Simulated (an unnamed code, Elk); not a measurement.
# Optical response of a layer of CdCl2 (model structure), part 2 of 2

Wanted: the polarisability per area and the absorbance of a CdCl2 (model structure) sheet. The structure is a model built here, which may or may not match a known phase. The cell is first relaxed with the unnamed code.

Elk 11.2.3 (patched build); DFT, PBE, all-electron APW+lo, Dirac cores, scalar-relativistic bands, independent-particle optical response without local fields.

So far: Starting point; Relaxation.

**3. Ground state**

The self-consistent density comes first; it also tells whether there is a gap, which decides the occupations and the need for a Drude term.

This step: DFT, PBE, all-electron APW+lo, Dirac cores, scalar-relativistic bands, ground state (Elk 11.2.3 (patched build)).

The cell differs from the one that the last finished run ended in (c 29.459 → 18.668 Å).

elk.in reads:

```
tasks
  0
  120

xctype
  20

nempty
  30

lorbcnd
  .true.

rgkmax
  7.0

swidth
  0.0018375

maxscl
  100

epsengy
  1e-05

sppath
  './'

avec
  7.700279085614 0.000000000000 0.000000000000
  0.000000000000 7.700279085614 0.000000000000
  0.000000000000 0.000000000000 35.276462431452

atoms
  2
  'Cd.in'
  1
  1.000000000000 0.000000000000 0.500000000000   0.000 0.000 0.000
  'Cl.in'
  2
  0.500000000000 1.000000000000 0.578401345700   0.000 0.000 0.000
  1.000000000000 0.500000000000 0.421598654300   0.000 0.000 0.000

ngridk
  14 14 1
```

Launch:

```console
> OMP_NUM_THREADS=4 elk
```

Numbers of over 12 decimals in the logs are rounded to 6 here.

What it wrote:

```text
┌─────────────────────────┐
│ Elk code version 11.2.3 │
└─────────────────────────┘

All units are atomic (Hartree, Bohr, etc.)

┌─────────────────────────────────────────────────┐
│ Ground-state run starting from atomic densities │
└─────────────────────────────────────────────────┘

Lattice vectors :
   7.700279086       0.000000000       0.000000000
   0.000000000       7.700279086       0.000000000
   0.000000000       0.000000000       35.27646243

Reciprocal lattice vectors :
  0.8159685172       0.000000000       0.000000000
   0.000000000      0.8159685172       0.000000000
   0.000000000       0.000000000      0.1781126812

Unit cell volume      :    2091.693076
Brillouin zone volume :   0.1185882462

Muffin-tin inner radius fraction :   0.1000000000E-01

Nuclei treated as point charges

Species : 1 (Cd)
 parameters loaded from : Cd.in
 name : cadmium
 nuclear charge    :   -48.00000000
 electronic charge :    48.00000000
 atomic mass :    204912.7176
 muffin-tin radius :    2.540713388
 number of radial points in muffin-tin :   1193
 inner part over the whole radius :   0.9905334142E-02
 number on inner part of muffin-tin    :    849
 approximate nuclear radius :   0.8708852602E-04
 number of mesh points to nuclear radius :    427
 atomic positions (lattice), magnetic fields (Cartesian) :
  1 :   0.00000000  0.00000000  0.00000000    0.00000000  0.00000000  0.00000000

Species : 2 (Cl)
 parameters loaded from : Cl.in
 name : chlorine
 nuclear charge    :   -17.00000000
 electronic charge :    17.00000000
 atomic mass :    64626.86550
 muffin-tin radius :    2.149834405
 number of radial points in muffin-tin :    793
 inner part over the whole radius :   0.9868952320E-02
 number on inner part of muffin-tin    :    554
 approximate nuclear radius :   0.6305718926E-04
 number of mesh points to nuclear radius :    253
 atomic positions (lattice), magnetic fields (Cartesian) :
  1 :   0.50000000  0.00000000  0.07840135    0.00000000  0.00000000  0.00000000
  2 :   0.00000000  0.50000000  0.92159865    0.00000000  0.00000000  0.00000000

Total number of atoms per unit cell :    3
Total muffin-tin volume :    151.9401251
 ratio of muffin-tin to unit cell volume :   0.7263978011E-01

Spin treatment :
 spin-unpolarised

Number of Bravais lattice symmetries :   16
Number of crystal symmetries         :    8
Crystal has no inversion symmetry
Complex Hermitian eigensolver will be used

k-point grid :     14    14     1
k-point offset :    0.000000000       0.000000000       0.000000000
k-point set is reduced with full crystal symmetry group
Total number of k-points :       36

Muffin-tin radius times maximum |G+k| :    7.000000000
 using average radius
Maximum |G+k| for APW functions       :    3.070003896
Maximum (1/2)|G+k|²                   :    4.712461961
Maximum |G| for potential and density :    12.00000000
Constant for pseudocharge density :    8
 order of it for each species :   15  15
 order of it for pair densities of each species (exact exchange by exxq0 0: 15) :   12   8
Radial integration step length :    1

G-vector grid sizes :     30    30   135
Number of G-vectors :    61095

Maximum angular momentum used for
 APW functions            :    8
 outer part of muffin-tin :    6
 inner part of muffin-tin :    2

Total nuclear charge    :   -82.00000000
Total core charge       :    50.00000000
Total valence charge    :    32.00000000
Total excess charge     :    0.000000000
Total electronic charge :    82.00000000

Effective Wigner radius, rₛ :    1.826130593

Number of empty states         :     90
Total number of valence states :    107
Total number of core states    :     50

Conduction state local-orbitals added automatically
Third-order local-orbitals added for an l without core states : F
Total number of local-orbitals :    174

Exchange-correlation functional :     20     0     0
 Perdew-Burke-Ernzerhof, Phys. Rev. Lett. 77, 3865 (1996)
 gradient requirement :    1
 generalised gradient approximation (GGA)

Smearing type :    3
 Fermi-Dirac
Smearing width :   0.1837500000E-02
Effective electronic temperature (K) :    580.2366081

Mixing type :    3
 Broyden mixing, J. Phys. A: Math. Gen. 17, L317 (1984)

Kohn-Sham potential initialised from atomic data

┌──────────────────────────────┐
│ Self-consistent loop started │
└──────────────────────────────┘

┌─────────────────┐
│ Loop number : 1 │
└─────────────────┘

Energies :
 Fermi                       :    -0.230188
 sum of occupied eigenvalues :     -3906.3623053640
 electron kinetic            :      6795.2020025662
 core electron kinetic       :      6571.8688438717
 Coulomb                     :     -13103.243282834
 Coulomb potential           :     -10430.628270454
 nuclear-nuclear             :      759.72078762154
 electron-nuclear            :     -17298.302280266
 Hartree                     :      3435.3382098108
 Madelung                    :     -7887.9291476066
 xc potential                :     -270.93603747593
 exchange                    :     -207.28103093369
 correlation                 :     -3.892608
 electron entropic           :    -0.43307560833614E-11
 total energy                :     -6519.2149188983

Density of states at Fermi energy :   0.5444769318E-07
 (states/Hartree/unit cell)

Estimated indirect band gap :   0.1602780120
 from k-point 1 to k-point 1
Estimated direct band gap   :   0.1602780120
 at k-point 1

Charges :
 core                        :    50.00000000
 valence                     :    32.00000000
 interstitial                :    4.478831008
 muffin-tins (core leakage)
  species : 1 (Cd)
   atom 1                    :    46.22106756     (  0.3456500176E-03)
  species : 2 (Cl)
   atom 1                    :    15.65005072     (  0.2173189212E-04)
   atom 2                    :    15.65005072     (  0.2173189212E-04)
 total in muffin-tins        :    77.52116899
 total calculated charge     :    81.99929684
 total charge                :    82.00000000
 error                       :   0.7031624509E-03

┌─────────────────┐
│ Loop number : 2 │
└─────────────────┘

Energies :
 Fermi                       :    -0.229838
 sum of occupied eigenvalues :     -3906.3958638671
 electron kinetic            :      6795.0833083713
 core electron kinetic       :      6571.7496213556
 Coulomb                     :     -13103.264529838
 Coulomb potential           :     -10430.504786508
 nuclear-nuclear             :      759.72078762154
 electron-nuclear            :     -17298.467799192
 Hartree                     :      3435.4824817333
 Madelung                    :     -7888.0121365834
 xc potential                :     -270.97438573000
 exchange                    :     -207.28139820918
 correlation                 :     -3.892670
 electron entropic           :    -0.43323347118336E-11
 total energy                :     -6519.3552899953

Density of states at Fermi energy :   0.5444762690E-07
 (states/Hartree/unit cell)

Estimated indirect band gap :   0.1599103536
 from k-point 1 to k-point 1
Estimated direct band gap   :   0.1599103536
 at k-point 1

Charges :
 core                        :    50.00000000
 valence                     :    32.00000000
 interstitial                :    4.481046051
 muffin-tins (core leakage)
  species : 1 (Cd)
   atom 1                    :    46.22549521     (  0.3453004493E-03)
  species : 2 (Cl)
   atom 1                    :    15.64672937     (  0.2174456480E-04)
   atom 2                    :    15.64672937     (  0.2174456480E-04)
 total in muffin-tins        :    77.51895395
 total calculated charge     :    81.99929687
 total charge                :    82.00000000
 error                       :   0.7031309208E-03

RMS change in Kohn-Sham potential (target) :   0.3261034019     (  0.1000000000E-05)
Absolute change in total energy (target)   :   0.1403710969     (  0.1000000000E-04)

[... 13 loops left out ...]

┌──────────────────┐
│ Loop number : 16 │
└──────────────────┘

Energies :
 Fermi                       :    -0.178163
 sum of occupied eigenvalues :     -3905.1986483909
 electron kinetic            :      6794.9528448742
 core electron kinetic       :      6571.0429044220
 Coulomb                     :     -13102.941196577
 Coulomb potential           :     -10425.329133799
 nuclear-nuclear             :      759.72078762154
 electron-nuclear            :     -17302.968405343
 Hartree                     :      3440.3064211449
 Madelung                    :     -7890.2766296776
 xc potential                :     -274.82235946634
 exchange                    :     -207.24631429392
 correlation                 :     -3.894670
 electron entropic           :    -0.44233054998598E-11
 total energy                :     -6519.1293364291

Density of states at Fermi energy :   0.5445093734E-07
 (states/Hartree/unit cell)

Estimated indirect band gap :   0.1341675923
 from k-point 1 to k-point 1
Estimated direct band gap   :   0.1341675923
 at k-point 1

Charges :
 core                        :    50.00000000
 valence                     :    32.00000000
 interstitial                :    4.557566405
 muffin-tins (core leakage)
  species : 1 (Cd)
   atom 1                    :    46.44009571     (  0.3342054963E-03)
  species : 2 (Cl)
   atom 1                    :    15.50116894     (  0.2206816301E-04)
   atom 2                    :    15.50116894     (  0.2206816301E-04)
 total in muffin-tins        :    77.44243360
 total calculated charge     :    81.99929818
 total charge                :    82.00000000
 error                       :   0.7018199767E-03

RMS change in Kohn-Sham potential (target) :   0.2615873895E-07 (  0.1000000000E-05)
Absolute change in total energy (target)   :   0.1282714948E-05 (  0.1000000000E-04)

Convergence targets achieved

┌──────────────────┐
│ Loop number : 17 │
└──────────────────┘

Energies :
 Fermi                       :    -0.178163
 sum of occupied eigenvalues :     -3905.1986480566
 electron kinetic            :      6794.9528453750
 core electron kinetic       :      6571.0429047818
 Coulomb                     :     -13102.941196706
 Coulomb potential           :     -10425.329133781
 nuclear-nuclear             :      759.72078762154
 electron-nuclear            :     -17302.968405598
 Hartree                     :      3440.3064212713
 Madelung                    :     -7890.2766298153
 xc potential                :     -274.82235965095
 exchange                    :     -207.24631429504
 correlation                 :     -3.894670
 electron entropic           :    -0.44233054998598E-11
 total energy                :     -6519.1293360577

Density of states at Fermi energy :   0.5445093866E-07
 (states/Hartree/unit cell)

Estimated indirect band gap :   0.1341675831
 from k-point 1 to k-point 1
Estimated direct band gap   :   0.1341675831
 at k-point 1

Charges :
 core                        :    50.00000000
 valence                     :    32.00000000
 interstitial                :    4.557566373
 muffin-tins (core leakage)
  species : 1 (Cd)
   atom 1                    :    46.44009572     (  0.3342054959E-03)
  species : 2 (Cl)
   atom 1                    :    15.50116895     (  0.2206816267E-04)
   atom 2                    :    15.50116895     (  0.2206816267E-04)
 total in muffin-tins        :    77.44243363
 total calculated charge     :    81.99929818
 total charge                :    82.00000000
 error                       :   0.7018199935E-03

┌──────────────────────────────┐
│ Self-consistent loop stopped │
└──────────────────────────────┘

Warning : core states of species 1 leak from the muffin-tin :   0.3342054959E-03

Warning : the occupied levels lie far from the species files' linearisation energy :   0.4927465605

Wrote STATE.OUT
```

Numbers from this step:

- total energy: -6519 Ha
- Fermi energy: -4.848 eV
- DOS at the Fermi level: 2.00e-9 states/eV/cell
- gap on the k-mesh: 3.651 eV
- direct gap on the mesh: 3.651 eV

There is a gap, 3.65 eV on this mesh (points off the mesh can give less), so no carriers' term is needed.

**4. Independent particles**

The spectrum is a sum over vertical transitions between filled and empty bands at the fixed density, so many empty bands are needed.

This step: DFT, PBE, all-electron APW+lo, Dirac cores, scalar-relativistic bands, independent-particle optical response without local fields (Elk 11.2.3 (patched build)).

elk.in: that of step 3 with these lines changed.

```diff
@@ -1,4 +1,7 @@
 tasks
-  0
-  120
+  121
+
+optcomp
+  1 1
+  3 3
 
@@ -17,9 +20,7 @@
 swidth
-  0.0018375
+  0.0055124
 
-maxscl
-  100
-
-epsengy
-  1e-05
+wplot
+  400 100 0
+  0.0 0.55124
```

Launch:

```console
> OMP_NUM_THREADS=4 elk
```

What it wrote:

```text
┌─────────────────────────────────┐
│ Elk code version 11.2.3 started │
└─────────────────────────────────┘

Info(readinput): the functional depends on the density's gradient
 muffin-tin radial points multiplied by    2.00000
 (not where nrmtscf is given)

┌────────────────────┐
│ Current task : 121 │
└────────────────────┘
Info(checkmt): changed muffin-tin radius of species 1 (Cd) from   2.6000 to   2.5407
Info(checkmt): changed muffin-tin radius of species 2 (Cl) from   2.2000 to   2.1498

Info(findsymcrys): atomic basis shift (lattice) :
   0.000000000       0.000000000      0.5000000000
See GEOMETRY.OUT for new atomic positions

Info(dielectric):
 dielectric tensor written to EPSILON_ij.OUT
 optical conductivity written to SIGMA_ij.OUT
 for components
  i = 1, j = 1
  i = 3, j = 3

┌──────────────────┐
│ Elk code stopped │
└──────────────────┘
```

Read-outs, printed or worked out from the files:

| Item | Value |
| --- | --- |
| static polarisability along x | 0.9963 Å |
| strongest absorbance peak | 10.24 eV |
| peak absorbance | 10.25 % |

The absorbance of the free sheet, E ∥ x has structure finer than the step of the table below, so its rows give means over 0.5 eV, whole bins alone (the curve runs from 0 to 15.0 eV). Peaks (eV: height): 5.44: 4.55, 8.14: 8.96, 10.24: 10.3.

Values under the direct gap are tails of Lorentzian lines. Absorbance of the free sheet, E ∥ x against photon energy; means over each step:

photon energy (eV), absorbance of the free sheet, E ∥ x (%) and a bar:
```
      0.5        0.0 
      1.0        0.0 
      1.5        0.0 
      2.0        0.0 
      2.5        0.0 
      3.0        0.1 
      3.5        0.4 #
      4.0        1.3 ####
      4.5        1.7 #####
      5.0        2.9 #########
      5.5        4.1 ############
      6.0        3.0 #########
      6.5        2.9 #########
      7.0        3.5 ##########
      7.5        4.7 ##############
      8.0        8.0 ########################
      8.5        7.4 ######################
      9.0        7.2 ######################
      9.5        6.9 #####################
     10.0        9.1 ###########################
     10.5       10.0 ##############################
     11.0        9.1 ###########################
     11.5        6.6 ####################
     12.0        5.8 #################
     12.5        6.2 ###################
     13.0        5.5 ################
     13.5        5.0 ###############
     14.0        4.5 #############
     14.5        4.1 ############
```

The Im polarisability per area, E ∥ x has structure finer than the step of the table below, so its rows give means over 0.5 eV, whole bins alone (the curve runs from 0 to 15.0 eV). Peaks (eV: height): 5.40: 1.38, 8.14: 1.90, 10.20: 1.76.

Values under the direct gap are tails of Lorentzian lines. The Im polarisability per area, E ∥ x by photon energy; means over each step:

| photon energy (eV) | Im polarisability per area, E ∥ x (Å) |
| --- | --- |
| 0.5 | 0.00302 |
| 1.0 | 0.00638 |
| 1.5 | 0.0105 |
| 2.0 | 0.0164 |
| 2.5 | 0.0262 |
| 3.0 | 0.0493 |
| 3.5 | 0.196 |
| 4.0 | 0.500 |
| 4.5 | 0.613 |
| 5.0 | 0.929 |
| 5.5 | 1.23 |
| 6.0 | 0.813 |
| 6.5 | 0.723 |
| 7.0 | 0.812 |
| 7.5 | 1.03 |
| 8.0 | 1.70 |
| 8.5 | 1.49 |
| 9.0 | 1.36 |
| 9.5 | 1.22 |
| 10.0 | 1.57 |
| 10.5 | 1.67 |
| 11.0 | 1.43 |
| 11.5 | 0.961 |
| 12.0 | 0.808 |
| 12.5 | 0.839 |
| 13.0 | 0.699 |
| 13.5 | 0.611 |
| 14.0 | 0.526 |
| 14.5 | 0.468 |

Table of Re polarisability per area, E ∥ x by photon energy:

| photon energy (eV) | Re polarisability per area, E ∥ x (Å) |
| --- | --- |
| 0.0 | 0.996 |
| 0.5 | 1.00 |
| 1.0 | 1.02 |
| 1.5 | 1.04 |
| 2.0 | 1.09 |
| 2.5 | 1.16 |
| 3.0 | 1.27 |
| 3.5 | 1.51 |
| 4.0 | 1.43 |
| 4.5 | 1.47 |
| 5.0 | 1.47 |
| 5.5 | 0.839 |
| 6.0 | 0.749 |
| 6.5 | 0.896 |
| 7.0 | 1.04 |
| 7.5 | 1.34 |
| 8.0 | 1.07 |
| 8.5 | 0.473 |
| 9.0 | 0.261 |
| 9.5 | 0.392 |
| 10.0 | 0.482 |
| 10.5 | -0.148 |
| 11.0 | -0.601 |
| 11.5 | -0.642 |
| 12.0 | -0.385 |
| 12.5 | -0.399 |
| 13.0 | -0.487 |
| 13.5 | -0.417 |
| 14.0 | -0.457 |
| 14.5 | -0.328 |

**5. Outcome**

| Item | Value |
| --- | --- |
| static polarisability along x | 0.996 Å |
| strongest absorbance peak | 10.2 eV |
| peak absorbance | 10.3 % |

What this shows: At this level (PBE, independent particles) the CdCl2 sheet has a static in-plane polarisability of 1.00 Å and absorbs 0.0 % of green light at normal incidence. In the base run the highest peak of the absorbance is 10.3 % of normally incident light, at 10.24 eV (E ∥ x, up to 15 eV). On the mesh the gap is 3.65 eV and the least direct gap 3.65 eV. Excitons and phonon-assisted transitions are missing, and so are local fields; PBE gaps are as a rule too small, which pulls the onset down and the polarisability up. The sum runs over mesh points, so small or evenly spaced maxima can still be ripples of the mesh. In the base run the cell is 18.7 Å high, and the in-plane polarisability is (ε − 1) times that height over 4π; a run in another cell uses its own height. Besides steps told in other documents, this task had 3 steps that ran out of time; those not told in a step above aren't shown.

[Machine, clock and banner lines and Python warnings are left out of the logs.]

[Logs are printed without paths, hosts, clocks, repeated set-up lines and the standing remarks that a program may print on its own settings, such as how far it seeks lower states.]

[Hosts, paths, dates, database ids (printed as entryN), source tags and the programs' standing remarks are cut or masked in the printed files.]
